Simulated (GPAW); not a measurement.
# ZnO (zincite): what the settings do to the optical spectrum

Aim: to see which settings the spectrum of ZnO (zincite) depends on, and what each costs.

Main program and level: GPAW 26.7.0; DFT, PBE, plane-wave PAW (GPAW data sets), scalar-relativistic, RPA, optical limit.

**1. Set-up**

The structure is hexagonal, space group P6_3mc (No. 186). The conventional cell has a = 3.249 Å, b = 3.249 Å, c = 5.206 Å, α = 90.00°, β = 90.00°, γ = 120.00°. Nearest to Zn lie 4 O at 1.97 to 1.98 Å. Nearest to O lie 4 Zn at 1.97 to 1.98 Å. Farther neighbours and most contacts between anions are not listed.

**2. Ground state**

First the ground state: is it a metal or has it a gap?

This step: DFT, PBE, plane-wave PAW (GPAW data sets), scalar-relativistic, ground state (GPAW 26.7.0).

gs.py reads:

```python
from ase import Atoms
from ase.dft.bandgap import bandgap
from gpaw import GPAW, PW, FermiDirac

atoms = Atoms(['Zn', 'Zn', 'O', 'O'],
              cell=[[3.249307999988, 0.000000000000, 0.000000000000],
                    [-1.624653999994, 2.813983272710, 0.000000000000],
                    [0.000000000000, 0.000000000000, 5.205709000000]],
              scaled_positions=[[0.666666666667, 0.333333333333, 0.000000000000],
                                [0.333333333333, 0.666666666667, 0.500000000000],
                                [0.333333333333, 0.666666666667, 0.879010000000],
                                [0.666666666667, 0.333333333333, 0.379010000000]],
              pbc=[True, True, True])
atoms.calc = GPAW(mode=PW(400), xc='PBE', kpts={'size': (8, 8, 5), 'gamma': True},
                  occupations=FermiDirac(0.05), maxiter=150, txt='gs.txt')
print('energy (eV)', atoms.get_potential_energy())
print('Fermi level (eV)', atoms.calc.get_fermi_level())
print('valence electrons', atoms.calc.get_number_of_electrons())
print('gap (eV)', bandgap(atoms.calc, output=None)[0])
print('direct gap (eV)', bandgap(atoms.calc, direct=True, output=None)[0])
atoms.calc.write('gs.gpw')
```

The run is started by

```
$ OMP_NUM_THREADS=1 python gs.py
```

Numbers of over 12 decimals in the logs are rounded to 6 here.

The program printed:

```text
__  _  _
 | _ |_)|_||  |
 |__||  | ||/\| - 26.7.0

Versions:
  Python: 3.12.14
  ASE:    3.29.0
  Numpy:  2.5.5
  Scipy:  1.18.1
  Libxc:  7.0.0

Input parameters:
  mode=PW(ecut=400.0),
  kpts=MonkhorstPack(size=(8, 8, 5), gamma=True),
  maxiter=150,
  occupations=Occupations(name='fermi-dirac', width=0.05, fixmagmom=False),
  xc=XC(name='PBE')

Diagonalizing LCAO Hamiltonian
Converting LCAO to pw mode

        O

[...]
|         10 |        -0.333 |     2.000 |
|         11 |        -0.333 |     2.000 |
[...]
|         24 |        18.073 |     0.000 |
|         25 |        18.077 |     0.000 |

Gap: 0.638 eV
Transition (v -> c):
  (s=0, k=0, n=17, [0.00, 0.00, 0.00]) -> (s=0, k=0, n=18, [0.00, 0.00, 0.00])
No difference between direct/indirect transitions

--- standard output ---
energy (eV) -14.723968
Fermi level (eV) 4.339019
valence electrons 36.0
gap (eV) 0.637988
direct gap (eV) 0.637988
[key lines of the parts left out:]
Converged in 10 steps
Free energy:     -14.723978
dipole moment: (-0.000222, 0.000129, -8.203544)  # |e|*Ang
```

It took 11 s on 1 thread of Intel Xeon Platinum 8488C (Sapphire Rapids), shared host; peak memory 0.15 GiB.

Numbers from this step:

| Property | Result |
| --- | --- |
| energy | -14.72 eV |
| Fermi energy | 4.339 eV |
| gap on the k-mesh | 0.6380 eV |
| direct gap on the mesh | 0.6380 eV |
| electrons | 36 |

There is a gap, 0.64 eV on this mesh (points off the mesh can give less), so no carriers' term is needed.

**3. Bands for the response**

The response needs many more empty bands than the density does.

This step: DFT, PBE, plane-wave PAW (GPAW data sets), scalar-relativistic, bands at fixed density (GPAW 26.7.0).

nscf.py reads:

```python
from ase.dft.bandgap import bandgap
from gpaw import GPAW, FermiDirac

calc = GPAW('gs.gpw').fixed_density(kpts={'size': (12, 12, 6), 'gamma': True}, nbands=49, convergence={'bands': 43},
                                    occupations=FermiDirac(0.001), txt='nscf.txt')
print('gap (eV)', bandgap(calc, output=None)[0])
print('direct gap (eV)', bandgap(calc, direct=True, output=None)[0])
print('top band over the Fermi level (eV)', min(calc.get_eigenvalues(kpt=k)[42] for k in range(len(calc.get_ibz_k_points()))) - calc.get_fermi_level())
calc.write('full.gpw', mode='all')
```

The run is started by

```
$ OMP_NUM_THREADS=1 python nscf.py
```

The program printed:

```text
Diagonalizing LCAO Hamiltonian
Converting LCAO to pw mode
convergence criteria:
- Maximum integral of absolute [eigenst]ate change: 4e-08 eV^2 / valence electron
maximum number of iterations: 150

SCF iterations
|iter     |      energy | eigst |  dens |
|iter:   1||             | +3.46 |       |
|iter:   2||             | +2.45 |       |
|iter:   3||             | +1.93 |       |
[...]
|iter:  16||             | -6.77 |       |
|iter:  17||             | -7.36 |       |
|iter:  18||             | -7.98c|       |
SCF steps: 18
  __  _  _
 | _ |_)|_||  |
 |__||  | ||/\| - 26.7.0

Versions:
  Python: 3.12.14
  ASE:    3.29.0
  Numpy:  2.5.5
  Scipy:  1.18.1
  Libxc:  7.0.0

Input parameters:
  mode=PW(ecut=400.0),
  convergence={'bands': 43},
  gpts=array([15, 15, 25]),
  kpts=MonkhorstPack(size=(12, 12, 6), gamma=True),
  maxiter=150,
  nbands=49,
  occupations=Occupations(name='fermi-dirac', width=0.001, fixmagmom=False),
  parallel={},
  xc=XC(name='PBE')

--- standard output ---
gap (eV) 0.637988
direct gap (eV) 0.637988
top band over the Fermi level (eV) 31.390383
```

Elapsed: 73 s, on 1 thread; peak memory 0.23 GiB.

**4. Dielectric function, RPA**

Local fields let the induced charge screen the field inside the cell, which as a rule lowers ε, most along directions where the density is uneven.

This step: DFT, PBE, plane-wave PAW (GPAW data sets), scalar-relativistic, RPA, optical limit (GPAW 26.7.0).

df.py reads:

```python
from gpaw.response.df import DielectricFunction

df = DielectricFunction('full.gpw', frequencies={'type': 'nonlinear', 'domega0': 0.03, 'omega2': 8},
                        ecut=30,
                        eta=0.15,
                        nbands=43,
                        txt='df.txt')
for direction in ['x', 'z']:
    df.get_dielectric_function(xc='RPA', direction=direction, filename=f'df_{direction}.csv')
```

The run is started by

```
$ OMP_NUM_THREADS=1 python df.py
```

The program printed:

```text
Using integrator: PointIntegrator
NonLinearFrequencyDescriptor(from 0.000 to 55.685 eV, 479 points)
Nonperiodic BCs:  [False False False]
Using integrator: PointIntegrator
NonLinearFrequencyDescriptor(from 0.000 to 55.685 eV, 479 points)
Nonperiodic BCs:  [False False False]

Calculating chi0 body with:
    Ground state adapter containing:
    Number of spins: 1
    Number of kpoints: 864
    Number of irreducible kpoints: 100
    Number of completely occupied states: 18
    Number of partially occupied states: 18

    Linear response parametrization:
    q_c: [0.0, 0.0, 0.0]
[...]
Calculating chi0 optical extensions with:
    Ground state adapter containing:
    Number of spins: 1
    Number of kpoints: 864
    Number of irreducible kpoints: 100
    Number of completely occupied states: 18
    Number of partially occupied states: 18

    Linear response parametrization:
    Number of frequency points: 479
    Planewave cutoff: 30.0
    Number of bands: 43
    Number of planewaves: 23
    Broadening (eta): 0.15
Integrating chi0 head and wings.

Symmetries of q_c:
    Direct symmetries (Uq -> q): 6
    Indirect symmetries (TUq -> q): 6
In total 12 allowed symmetries.

100 groups of equivalent kpoints. 88.425926% reduction.

Integral kind: spectral function wings
```

Elapsed: 12 s, on 1 thread; peak memory 0.23 GiB.

Numbers from this step:

```
electronic dielectric constant ε∞, mean over x, y and z (by symmetry where fewer were run) : 6.460
centre of weight of the strongest loss peak in the window                                  : 20.33 eV
```

The Im ε has structure finer than the step of the table below, so its rows give means over 1 eV, whole bins alone (the curve runs from 0 to 25.0 eV). Peaks (eV: height): E ∥ x 0.7: 2.89, 1.3: 2.54, 1.8: 2.66, 3.5: 2.17, 4.6: 2.05, 7.0: 2.99, 10.5: 3.99; E ∥ z 0.7: 3.19, 1.3: 3.40, 6.0: 2.98, 6.9: 4.02, 8.3: 2.57, 10.8: 3.45, 12.0: 4.04.

Sum at mesh points, not converged in k; values under the direct gap are tails of Lorentzian lines. Im ε against photon energy; means over each step:

```csv
photon energy (eV),E ∥ x,E ∥ z
1,1.84,2.12
2,1.86,1.97
3,1.70,1.82
4,1.63,1.72
5,1.81,1.87
6,2.39,2.38
7,2.58,3.02
8,2.07,2.24
9,2.20,2.37
10,3.43,2.21
11,3.51,3.05
12,3.03,3.58
13,2.94,3.61
14,2.84,3.15
15,1.88,1.66
16,1.28,1.26
17,1.01,1.10
18,0.933,0.928
19,0.706,0.682
20,0.519,0.503
21,0.478,0.448
22,0.455,0.395
23,0.413,0.332
24,0.362,0.334
```

**5. Local-field cutoff, 130 eV**

Local fields come from the short-wavelength part of the response; the cutoff sets how many plane waves describe it.

df.py reads:

```python
from gpaw.response.df import DielectricFunction

df = DielectricFunction('full.gpw', frequencies={'type': 'nonlinear', 'domega0': 0.03, 'omega2': 8},
                        ecut=130,
                        eta=0.15,
                        nbands=43,
                        txt='df.txt')
for direction in ['z']:
    df.get_dielectric_function(xc='RPA', direction=direction, filename=f'df_{direction}.csv')
```

The run is started by

```
$ OMP_NUM_THREADS=1 python df.py
```

The program printed:

```text
Using integrator: PointIntegrator
NonLinearFrequencyDescriptor(from 0.000 to 55.685 eV, 479 points)
Nonperiodic BCs:  [False False False]
Using integrator: PointIntegrator
NonLinearFrequencyDescriptor(from 0.000 to 55.685 eV, 479 points)
Nonperiodic BCs:  [False False False]

Calculating chi0 body with:
    Ground state adapter containing:
    Number of spins: 1
    Number of kpoints: 864
    Number of irreducible kpoints: 100
    Number of completely occupied states: 18
    Number of partially occupied states: 18

    Linear response parametrization:
    q_c: [0.0, 0.0, 0.0]
[...]
Calculating chi0 optical extensions with:
    Ground state adapter containing:
    Number of spins: 1
    Number of kpoints: 864
    Number of irreducible kpoints: 100
    Number of completely occupied states: 18
    Number of partially occupied states: 18

    Linear response parametrization:
    Number of frequency points: 479
    Planewave cutoff: 130.0
    Number of bands: 43
    Number of planewaves: 147
    Broadening (eta): 0.15
Integrating chi0 head and wings.

Symmetries of q_c:
    Direct symmetries (Uq -> q): 6
    Indirect symmetries (TUq -> q): 6
In total 12 allowed symmetries.

100 groups of equivalent kpoints. 88.425926% reduction.

Integral kind: spectral function wings
```

Elapsed: 18 s, on 1 thread; peak memory 0.69 GiB.

Read-outs, printed or worked out from the files:

| Property | Result |
| --- | --- |
| centre of weight of the main loss peak, E along z | 20.40 eV |
| electronic dielectric constant ε∞ along z | 6.549 |

The Im ε has structure finer than the step of the table below, so its rows give means over 1 eV, whole bins alone (the curve runs from 0 to 25.0 eV). Peaks (eV: height): base run 0.7: 3.19, 1.3: 3.40, 6.0: 2.98, 6.9: 4.02, 8.3: 2.57, 10.8: 3.45, 12.0: 4.04; local-field cutoff, 130 eV 0.7: 3.13, 1.3: 3.28, 6.0: 2.89, 6.9: 4.02, 8.3: 2.65, 10.8: 3.40, 12.8: 3.96.

The runs together. The Im ε by photon energy; means over each step:

```csv
photon energy (eV),base run,"local-field cutoff, 130 eV"
1,2.12,2.06
2,1.97,1.87
3,1.82,1.72
4,1.72,1.63
5,1.87,1.79
6,2.38,2.30
7,3.02,3.05
8,2.24,2.30
9,2.37,2.42
10,2.21,2.22
11,3.05,3.03
12,3.58,3.54
13,3.61,3.62
14,3.15,3.15
15,1.66,1.65
16,1.26,1.25
17,1.10,1.10
18,0.928,0.929
19,0.682,0.691
20,0.503,0.505
21,0.448,0.446
22,0.395,0.395
23,0.332,0.332
24,0.334,0.335
```

ε∞ along z goes from 6.68 to 6.55, at about the same cost with the bands' step included (this step alone took 18 s, against 12 s). The two runs hold different numbers of directions, so their times don't compare closely.

**6. Fewer bands**

Transitions reach only as high as the empty bands summed, and the bands left out also lower the static response.

df.py reads:

```python
from gpaw.response.df import DielectricFunction

df = DielectricFunction('full.gpw', frequencies={'type': 'nonlinear', 'domega0': 0.03, 'omega2': 8},
                        ecut=30,
                        eta=0.15,
                        nbands=26,
                        txt='df.txt')
for direction in ['x']:
    df.get_dielectric_function(xc='RPA', direction=direction, filename=f'df_{direction}.csv')
```

The run is started by

```
$ OMP_NUM_THREADS=1 python df.py
```

The program printed:

```text
Using integrator: PointIntegrator
NonLinearFrequencyDescriptor(from 0.000 to 34.099 eV, 412 points)
Nonperiodic BCs:  [False False False]
Using integrator: PointIntegrator
NonLinearFrequencyDescriptor(from 0.000 to 34.099 eV, 412 points)
Nonperiodic BCs:  [False False False]

Calculating chi0 body with:
    Ground state adapter containing:
    Number of spins: 1
    Number of kpoints: 864
    Number of irreducible kpoints: 100
    Number of completely occupied states: 18
    Number of partially occupied states: 18

    Linear response parametrization:
    q_c: [0.0, 0.0, 0.0]
[...]
Calculating chi0 optical extensions with:
    Ground state adapter containing:
    Number of spins: 1
    Number of kpoints: 864
    Number of irreducible kpoints: 100
    Number of completely occupied states: 18
    Number of partially occupied states: 18

    Linear response parametrization:
    Number of frequency points: 412
    Planewave cutoff: 30.0
    Number of bands: 26
    Number of planewaves: 23
    Broadening (eta): 0.15
Integrating chi0 head and wings.

Symmetries of q_c:
    Direct symmetries (Uq -> q): 6
    Indirect symmetries (TUq -> q): 6
In total 12 allowed symmetries.

100 groups of equivalent kpoints. 88.425926% reduction.

Integral kind: spectral function wings
```

It took 5.8 s on 1 thread; peak memory 0.23 GiB.

Numbers from this step:

```
electronic dielectric constant ε∞ along x : 6.207
```

The runs together. Im ε against photon energy; read off at these points:

```csv
photon energy (eV),base run,fewer bands
0.00,0,0
0.50,1.60,1.59
0.65,2.89,2.88
1.00,0.946,0.943
1.50,1.72,1.71
2.00,1.77,1.76
2.50,2.02,2.01
3.00,1.42,1.41
3.50,2.16,2.15
4.00,1.30,1.29
4.50,1.89,1.88
5.00,1.50,1.49
5.50,1.87,1.87
6.00,2.52,2.52
6.50,2.66,2.67
7.00,2.97,2.98
7.50,2.34,2.36
8.00,2.09,2.10
8.50,2.02,2.04
9.00,2.06,2.08
9.50,2.74,2.77
10.00,3.54,3.58
10.50,3.98,4.05
11.00,3.55,3.65
11.50,2.94,3.04
12.00,3.23,-
12.50,2.92,-
12.67,3.14,-
13.00,2.94,-
13.50,2.88,-
14.00,2.85,-
14.50,2.49,-
15.00,1.95,-
15.50,1.40,-
16.00,1.30,-
16.50,1.13,-
17.00,0.972,-
17.50,0.995,-
18.00,0.931,-
18.50,0.887,-
19.00,0.686,-
19.50,0.545,-
20.00,0.542,-
20.50,0.470,-
21.00,0.504,-
21.50,0.441,-
22.00,0.474,-
22.50,0.432,-
23.00,0.412,-
23.50,0.396,-
24.00,0.356,-
24.50,0.352,-
```

ε∞ along x goes from 6.35 to 6.21, at about the same cost with the bands' step included (this step alone took 5.8 s, against 12 s). The two runs hold different numbers of directions, so their times don't compare closely.

**7. A changed input**

In this try the input is made faulty on purpose, to show what that does.

df.py: that of step 6 with these lines changed.

```diff
@@ -5,3 +5,3 @@
                         eta=0.15,
-                        nbands=26,
+                        nbands=103,
                         txt='df.txt')
```

The run is started by

```
$ OMP_NUM_THREADS=1 python df.py
```

The program printed:

```text

--- standard output ---
[traceback left out]
AssertionError: (103, 49)
```

Elapsed: 1.1 s, on 1 thread; peak memory 0.13 GiB.

The run ended with an error.

The fault put into the input: more bands than the ground-state file holds.

The cure is to go back to the base run's input.

**8. Scissors of 2 eV**

The gap is opened by hand; the transitions move up and the static response falls.

df.py: that of step 7 with these lines changed.

```diff
@@ -5,3 +5,4 @@
                         eta=0.15,
-                        nbands=103,
+                        nbands=43,
+                        eshift=2,
                         txt='df.txt')
```

The run is started by

```
$ OMP_NUM_THREADS=1 python df.py
```

The program printed:

```text
Using integrator: PointIntegrator
NonLinearFrequencyDescriptor(from 0.000 to 55.685 eV, 479 points)
Nonperiodic BCs:  [False False False]
Using integrator: PointIntegrator
NonLinearFrequencyDescriptor(from 0.000 to 55.685 eV, 479 points)
Nonperiodic BCs:  [False False False]

Calculating chi0 body with:
    Ground state adapter containing:
    Number of spins: 1
    Number of kpoints: 864
    Number of irreducible kpoints: 100
    Number of completely occupied states: 18
    Number of partially occupied states: 18

    Linear response parametrization:
    q_c: [0.0, 0.0, 0.0]
[...]
Calculating chi0 optical extensions with:
    Ground state adapter containing:
    Number of spins: 1
    Number of kpoints: 864
    Number of irreducible kpoints: 100
    Number of completely occupied states: 18
    Number of partially occupied states: 18

    Linear response parametrization:
    Number of frequency points: 479
    Planewave cutoff: 30.0
    Number of bands: 43
    Number of planewaves: 23
    Broadening (eta): 0.15
Integrating chi0 head and wings.

Symmetries of q_c:
    Direct symmetries (Uq -> q): 6
    Indirect symmetries (TUq -> q): 6
In total 12 allowed symmetries.

100 groups of equivalent kpoints. 88.425926% reduction.

Integral kind: spectral function wings
```

The job ended after 11 s (1 thread; peak memory 0.23 GiB).

Numbers from this step:

| Quantity | Value |
| --- | --- |
| electronic dielectric constant ε∞ along x | 4.150 |
| main peak of Im epsilon, first axis | 12.54 eV |

[end of part 1 of 2]

[Machine, clock and banner lines and Python warnings are left out of the logs.]

[Logs are printed without paths, hosts, clocks, repeated set-up lines and the standing remarks that a program may print on its own settings, such as how far it seeks lower states.]

[Hosts, paths, dates, database ids (printed as entryN), source tags and the programs' standing remarks are cut or masked in the printed files.]
